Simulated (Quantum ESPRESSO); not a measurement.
# ScF3 (Pm-3m): phonons against volume, part 2 of 8

Aim: how the vibrations of ScF3 shift with volume, and the expansion that follows.

Experimental results on record:
- volume expansion coefficient -24 1e-6/K near room temperature (given in “Descriptors for thermal expansion in solids”, 2017, arXiv:1701.03966)

Quantum ESPRESSO 7.5; DFT LDA, scalar-relativistic, plane waves, GBRV ultrasoft pseudopotentials.

So far. Step 2 (A first coarse run): The start is under -2.9 GPa at this level and looks like an insulator or semiconductor on this mesh.

## Step 3: Finding the static equilibrium

The vibrations must be taken about the equilibrium of this functional, not about the starting cell, so the structure is relaxed.

The input, relax.in:

```
&control
   calculation = 'vc-relax'
   prefix = 'x'
   outdir = './tmp'
   pseudo_dir = './pseudo'
   tprnfor = .true.
   tstress = .true.
   forc_conv_thr = 2.0d-05
   etot_conv_thr = 1.0d-07
   nstep = 40
/
&system
   ibrav = 0
   nat = 4
   ntyp = 2
   ecutwfc = 45.0
   ecutrho = 270.0
   occupations = 'fixed'
   nbnd = 18
/
&electrons
   conv_thr = 1.0d-11
   mixing_beta = 0.7
   electron_maxstep = 100
/
&ions
/
&cell
   press_conv_thr = 0.1
/
ATOMIC_SPECIES
 Sc     44.9559  Sc.upf
 F      18.9984  F.upf
CELL_PARAMETERS angstrom
     4.012450000    0.000000000    0.000000000
     0.000000000    4.012450000    0.000000000
     0.000000000    0.000000000    4.012450000
ATOMIC_POSITIONS crystal
 Sc     0.000000000   0.000000000   0.000000000
 F      0.500000000   0.000000000   0.000000000
 F      0.000000000   0.500000000   0.000000000
 F      0.000000000   0.000000000   0.500000000
K_POINTS automatic
 6 6 6 0 0 0
```

Run with:

```console
$ OMP_NUM_THREADS=1 mpirun -n 8 pw.x -nk 8 -in relax.in > relax.out
```

Log:

```text
[banner, memory and clock lines left out]
Program PWSCF v.7.5

     Message from routine setup:
     using ibrav=0 with symmetry is DISCOURAGED, use correct ibrav instead

     G-vector sticks info

     bravais-lattice index     =            0
     lattice parameter (alat)  =       7.5824  a.u.
     unit-cell volume          =     435.9388 (a.u.)^3
     number of atoms/cell      =            4
     number of atomic types    =            2
     number of electrons       =        32.00
     number of Kohn-Sham states=           18
     kinetic-energy cutoff     =      45.0000  Ry
     charge density cutoff     =     270.0000  Ry
     scf convergence threshold =      1.0E-11
     mixing beta               =       0.7000
     number of iterations used =            8  plain     mixing
     energy convergence thresh.=      1.0E-07
     force convergence thresh. =      2.0E-05
     press convergence thresh. =      1.0E-01
     Exchange-correlation=  SLA  PZ   NOGX NOGC
                           (   1   1   0   0   0   0   0)
     nstep                     =           40

     celldm(1)=   7.582432  celldm(2)=   0.000000  celldm(3)=   0.000000
     celldm(4)=   0.000000  celldm(5)=   0.000000  celldm(6)=   0.000000

     crystal axes: (cart. coord. in units of alat)
               a(1) = (   1.000000   0.000000   0.000000 )
               a(2) = (   0.000000   1.000000   0.000000 )
               a(3) = (   0.000000   0.000000   1.000000 )

     reciprocal axes: (cart. coord. in units 2 pi/alat)
               b(1) = (  1.000000  0.000000  0.000000 )
               b(2) = (  0.000000  1.000000  0.000000 )
               b(3) = (  0.000000  0.000000  1.000000 )

     PseudoPot. # 1 for Sc read from file:
     ./pseudo/Sc.upf
     Pseudo is Ultrasoft + core correction, Zval = 11.0
     Using radial grid of  849 points,  6 beta functions with:
                l(1) =   0
                l(2) =   0
                l(3) =   1
                l(4) =   1
                l(5) =   2
                l(6) =   2
     Q(r) pseudized with  6 coefficients,  rinner =    1.200   1.200   1.200
                                                       1.200   1.200

     PseudoPot. # 2 for F  read from file:
     ./pseudo/F.upf
     Pseudo is Ultrasoft, Zval =  7.0
     Using radial grid of  799 points,  4 beta functions with:
                l(1) =   0
                l(2) =   0
                l(3) =   1
                l(4) =   1
     Q(r) pseudized with  8 coefficients,  rinner =    0.950   0.950   0.950

     atomic species   valence    mass     pseudopotential
     Sc               11.00    44.95590     Sc( 1.00)
     F                 7.00    18.99840     F ( 1.00)

     48 Sym. Ops., with inversion, found

   Cartesian axes

     site n.     atom                  positions (alat units)
         1        Sc     tau(   1) = (   0.0000000   0.0000000   0.0000000  )
         2        F      tau(   2) = (   0.5000000   0.0000000   0.0000000  )
         3        F      tau(   3) = (   0.0000000   0.5000000   0.0000000  )
         4        F      tau(   4) = (   0.0000000   0.0000000   0.5000000  )

     number of k points=    20
                       cart. coord. in units 2pi/alat
        k(    1) = (   0.0000000   0.0000000   0.0000000), wk =   0.0092593
        k(    2) = (   0.0000000   0.0000000   0.1666667), wk =   0.0555556
        k(    3) = (   0.0000000   0.0000000   0.3333333), wk =   0.0555556
        k(    4) = (   0.0000000   0.0000000  -0.5000000), wk =   0.0277778
        k(    5) = (   0.0000000   0.1666667   0.1666667), wk =   0.1111111
        k(    6) = (   0.0000000   0.1666667   0.3333333), wk =   0.2222222
        k(    7) = (   0.0000000   0.1666667  -0.5000000), wk =   0.1111111
        k(    8) = (   0.0000000   0.3333333   0.3333333), wk =   0.1111111
        k(    9) = (   0.0000000   0.3333333  -0.5000000), wk =   0.1111111
        k(   10) = (   0.0000000  -0.5000000  -0.5000000), wk =   0.0277778
        k(   11) = (   0.1666667   0.1666667   0.1666667), wk =   0.0740741
        k(   12) = (   0.1666667   0.1666667   0.3333333), wk =   0.2222222
        k(   13) = (   0.1666667   0.1666667  -0.5000000), wk =   0.1111111
        k(   14) = (   0.1666667   0.3333333   0.3333333), wk =   0.2222222
        k(   15) = (   0.1666667   0.3333333  -0.5000000), wk =   0.2222222
        k(   16) = (   0.1666667  -0.5000000  -0.5000000), wk =   0.0555556
[...]
Dense  grid:    32675 G-vectors     FFT dimensions: (  40,  40,  40)

     Smooth grid:    17845 G-vectors     FFT dimensions: (  36,  36,  36)

     Initial potential from superposition of free atoms

     starting charge      31.9980, renormalised to      32.0000
     Starting wfcs are   25 randomized atomic wfcs

     per-process dynamical memory:    29.7 Mb

     Self-consistent Calculation

     iteration #  1     ecut=    45.00 Ry     beta= 0.70
     Davidson diagonalization with overlap
     ethr =  1.00E-02,  avg # of iterations =  1.0

     total energy              =    -240.37853091 Ry
     estimated scf accuracy    <       0.60138658 Ry

     iteration #  2     ecut=    45.00 Ry     beta= 0.70
     Davidson diagonalization with overlap
     ethr =  1.88E-03,  avg # of iterations =  3.9

     total energy              =    -240.43628922 Ry
     estimated scf accuracy    <       1.07121464 Ry

     iteration #  3     ecut=    45.00 Ry     beta= 0.70
     Davidson diagonalization with overlap
     ethr =  1.88E-03,  avg # of iterations =  3.9

     total energy              =    -240.66609542 Ry
     estimated scf accuracy    <       0.01135853 Ry

     iteration #  4     ecut=    45.00 Ry     beta= 0.70
     Davidson diagonalization with overlap
     ethr =  3.55E-05,  avg # of iterations =  3.3

     total energy              =    -240.66787641 Ry
     estimated scf accuracy    <       0.00134035 Ry

     iteration #  5     ecut=    45.00 Ry     beta= 0.70
     Davidson diagonalization with overlap
     ethr =  4.19E-06,  avg # of iterations =  3.9

     total energy              =    -240.66830857 Ry
     estimated scf accuracy    <       0.00015374 Ry

     iteration #  6     ecut=    45.00 Ry     beta= 0.70
     Davidson diagonalization with overlap
     ethr =  4.80E-07,  avg # of iterations =  3.5

     total energy              =    -240.66833948 Ry
     estimated scf accuracy    <       0.00000042 Ry

     iteration #  7     ecut=    45.00 Ry     beta= 0.70
     Davidson diagonalization with overlap
     ethr =  1.30E-09,  avg # of iterations =  4.4

     total energy              =    -240.66834047 Ry
[...]
l(2) =   0
                l(3) =   1
                l(4) =   1
                l(5) =   2
                l(6) =   2
     Q(r) pseudized with  6 coefficients,  rinner =    1.200   1.200   1.200
[...]
PseudoPot. # 2 for F  read from file:
     ./pseudo/F.upf
     Pseudo is Ultrasoft, Zval =  7.0
     Using radial grid of  799 points,  4 beta functions with:
                l(1) =   0
                l(2) =   0
                l(3) =   1
                l(4) =   1
     Q(r) pseudized with  8 coefficients,  rinner =    0.950   0.950   0.950

     atomic species   valence    mass     pseudopotential
     Sc               11.00    44.95590     Sc( 1.00)
     F                 7.00    18.99840     F ( 1.00)

     48 Sym. Ops., with inversion, found

   Cartesian axes

     site n.     atom                  positions (alat units)
         1        Sc     tau(   1) = (   0.0000000   0.0000000   0.0000000  )
         2        F      tau(   2) = (   0.4950667   0.0000000   0.0000000  )
         3        F      tau(   3) = (   0.0000000   0.4950667   0.0000000  )
         4        F      tau(   4) = (   0.0000000   0.0000000   0.4950667  )

     number of k points=    20
                       cart. coord. in units 2pi/alat
[...]
k(   13) = (   0.1683275   0.1683275  -0.5049825), wk =   0.1111111
        k(   14) = (   0.1683275   0.3366550   0.3366550), wk =   0.2222222
        k(   15) = (   0.1683275   0.3366550  -0.5049825), wk =   0.2222222
        k(   16) = (   0.1683275  -0.5049825  -0.5049825), wk =   0.0555556
        k(   17) = (   0.3366550   0.3366550   0.3366550), wk =   0.0740741
        k(   18) = (   0.3366550   0.3366550  -0.5049825), wk =   0.1111111
        k(   19) = (   0.3366550  -0.5049825  -0.5049825), wk =   0.0555556
        k(   20) = (  -0.5049825  -0.5049825  -0.5049825), wk =   0.0092593

     Dense  grid:    31559 G-vectors     FFT dimensions: (  40,  40,  40)

     Smooth grid:    17077 G-vectors     FFT dimensions: (  36,  36,  36)

     Initial potential from superposition of free atoms

     starting charge      31.9980, renormalised to      32.0000
     Starting wfcs are   25 randomized atomic wfcs

     per-process dynamical memory:    43.3 Mb

     Self-consistent Calculation

[...]
total energy              =    -240.66963198 Ry
[...]
iteration #  7     ecut=    45.00 Ry     beta= 0.70
     Davidson diagonalization with overlap
     ethr =  1.86E-09,  avg # of iterations =  4.3

     total energy              =    -240.66963298 Ry
     estimated scf accuracy    <       0.00000028 Ry

     iteration #  8     ecut=    45.00 Ry     beta= 0.70
     Davidson diagonalization with overlap
     ethr =  8.68E-10,  avg # of iterations =  2.5

     total energy              =    -240.66963300 Ry
     estimated scf accuracy    <       0.00000002 Ry

     iteration #  9     ecut=    45.00 Ry     beta= 0.70
     Davidson diagonalization with overlap
     ethr =  5.38E-11,  avg # of iterations =  4.3

     total energy              =    -240.66963301 Ry
     estimated scf accuracy    <       0.00000001 Ry

     iteration # 10     ecut=    45.00 Ry     beta= 0.70
     Davidson diagonalization with overlap
     ethr =  3.87E-11,  avg # of iterations =  2.8

     total energy              =    -240.66963301 Ry
     estimated scf accuracy    <          7.7E-10 Ry

     iteration # 11     ecut=    45.00 Ry     beta= 0.70
     Davidson diagonalization with overlap
     ethr =  2.40E-12,  avg # of iterations =  3.9

     total energy              =    -240.66963301 Ry
     estimated scf accuracy    <          7.2E-11 Ry

     iteration # 12     ecut=    45.00 Ry     beta= 0.70
     Davidson diagonalization with overlap
     ethr =  2.26E-13,  avg # of iterations =  2.0

     total energy              =    -240.66963301 Ry
     estimated scf accuracy    <          9.9E-12 Ry

     iteration # 13     ecut=    45.00 Ry     beta= 0.70
     Davidson diagonalization with overlap
     ethr =  1.00E-13,  avg # of iterations =  2.9

     total energy              =    -240.66963301 Ry
     estimated scf accuracy    <          5.6E-13 Ry

     iteration # 14     ecut=    45.00 Ry     beta= 0.70
     Davidson diagonalization with overlap
     ethr =  1.00E-13,  avg # of iterations =  1.0

     End of self-consistent calculation

[...]
k = 0.0000 0.0000 0.3367 (  2156 PWs)   bands (ev):

[...]
k = 0.0000 0.0000-0.5050 (  2104 PWs)   bands (ev):

[...]
k = 0.0000 0.1683 0.1683 (  2155 PWs)   bands (ev):

[...]
k = 0.0000 0.1683 0.3367 (  2157 PWs)   bands (ev):

[...]
k = 0.0000 0.1683-0.5050 (  2144 PWs)   bands (ev):

[...]
k = 0.0000 0.3367 0.3367 (  2152 PWs)   bands (ev):

[...]
k = 0.0000 0.3367-0.5050 (  2148 PWs)   bands (ev):

[...]
k = 0.0000-0.5050-0.5050 (  2160 PWs)   bands (ev):

[...]
k = 0.1683 0.1683 0.1683 (  2148 PWs)   bands (ev):

[...]
k = 0.1683 0.1683 0.3367 (  2166 PWs)   bands (ev):

[...]
k = 0.1683 0.1683-0.5050 (  2142 PWs)   bands (ev):

[...]
6.4579   7.0978

          k = 0.1683 0.3367 0.3367 (  2154 PWs)   bands (ev):

[...]
6.8851   6.9108

          k = 0.1683 0.3367-0.5050 (  2160 PWs)   bands (ev):

[...]
6.9085   7.1300

          k = 0.1683-0.5050-0.5050 (  2164 PWs)   bands (ev):

[...]
7.1408   7.1408

          k = 0.3367 0.3367 0.3367 (  2151 PWs)   bands (ev):

   -45.5648 -24.9621 -24.9583 -24.9583 -19.2158 -19.1437 -19.1437  -3.1476
    -3.1183  -3.1183  -2.5351  -2.4478  -2.4478  -0.6512  -0.6512  -0.5685
     7.2621   7.3040

          k = 0.3367 0.3367-0.5050 (  2178 PWs)   bands (ev):

   -45.5633 -25.0725 -24.9592 -24.9567 -19.1903 -19.1423 -18.9196  -3.5453
    -3.1255  -3.1084  -2.6907  -2.6195  -2.4642  -0.6226  -0.5666  -0.5005
     7.3006   7.4820

          k = 0.3367-0.5050-0.5050 (  2160 PWs)   bands (ev):

   -45.5617 -25.0708 -25.0708 -24.9563 -19.1649 -18.9182 -18.9182  -3.5626
    -3.5207  -3.1070  -2.8320  -2.6408  -2.6408  -0.5323  -0.5323  -0.4083
     7.5087   7.5087

          k =-0.5050-0.5050-0.5050 (  2176 PWs)   bands (ev):

   -45.5602 -25.0691 -25.0691 -25.0691 -18.9168 -18.9168 -18.9168  -3.5773
    -3.5187  -3.5187  -2.8171  -2.8171  -2.8171  -0.4070  -0.4070  -0.4070
     7.7049   7.7049

     highest occupied, lowest unoccupied level (ev):    -0.4070    5.9511

!    total energy              =    -240.66963301 Ry
     estimated scf accuracy    <          5.6E-14 Ry

     The total energy is the sum of the following terms:
     one-electron contribution =    -163.44023654 Ry
     hartree contribution      =      93.48547637 Ry
     xc contribution           =     -40.71655673 Ry
     ewald contribution        =    -129.99831611 Ry

     convergence has been achieved in  14 iterations

     Forces acting on atoms (cartesian axes, Ry/au):

     atom    1 type  1   force =     0.00000000    0.00000000    0.00000000
     atom    2 type  2   force =     0.00000000    0.00000000    0.00000000
     atom    3 type  2   force =     0.00000000    0.00000000    0.00000000
     atom    4 type  2   force =     0.00000000    0.00000000    0.00000000

     Total force =     0.000000     Total SCF correction =     0.000000

     Computing stress (Cartesian axis) and pressure

          total   stress  (Ry/bohr**3)                   (kbar)     P=       -0.14
  -0.00000093   0.00000000   0.00000000           -0.14        0.00        0.00
   0.00000000  -0.00000093   0.00000000            0.00       -0.14        0.00
   0.00000000   0.00000000  -0.00000093            0.00        0.00       -0.14

     XML data file, charge density, pseudopotentials, collected wavefunctions
```

Elapsed: 23 s, on 8 MPI ranks of Intel Xeon at 2.70GHz, shared host.

Relaxation path:

| step | energy less that of the first step (eV) | largest force (eV/Å) | volume (Å³) |
| --- | --- | --- | --- |
| 1 | 0.0000 | 0.0000 | 64.60 |
| 2 | -0.0135 | 0.0000 | 63.62 |
| 3 | -0.0177 | 0.0000 | 62.66 |
| 4 | -0.0178 | 0.0000 | 62.71 |
| 5 | -0.0178 | 0.0000 | 62.71 |
| 6 | -0.0176 | 0.0000 | 62.71 |

| conventional cell, symmetrised | before | after | change |
| --- | --- | --- | --- |
| a (Å) | 4.012 | 3.973 | -1.0 % |
| b (Å) | 4.012 | 3.973 | -1.0 % |
| c (Å) | 4.012 | 3.973 | -1.0 % |
| volume (Å³/atom) | 16.15 | 15.68 | -2.9 % |

The relaxed structure:

```xyz
4
Lattice="3.9729 0.0000 0.0000 0.0000 3.9729 0.0000 0.0000 0.0000 3.9729" Properties=species:S:1:pos:R:3 pbc="T T T"
Sc    0.0000    0.0000    0.0000
F     1.9864    0.0000    0.0000
F     0.0000    1.9864    0.0000
F     0.0000    0.0000    1.9864
```

Numbers from this step:

```
volume per atom   : 15.68 Å³
pressure          : -0.01400 GPa
gap on the k-mesh : 6.358 eV
```

After the last step pw.x solved the final cell once more on a basis chosen for it, which moves the energy without moving the atoms.

(Continued in part 3 of 8.)

[Logs are printed without paths, hosts, clocks, repeated set-up lines and the standing remarks that a program may print on its own settings, such as how far it seeks lower states.]

[Hosts, paths, dates, database ids (printed as entryN), source tags and the programs' standing remarks are cut or masked in the printed files.]

[A step with changed settings may run another functional than the one named; its input shows which.]

[Pressures of single members of a volume series are the stress at the run's cutoff; with an incomplete basis they can lie off −dE/dV of the same runs, and they are not shown converged.]
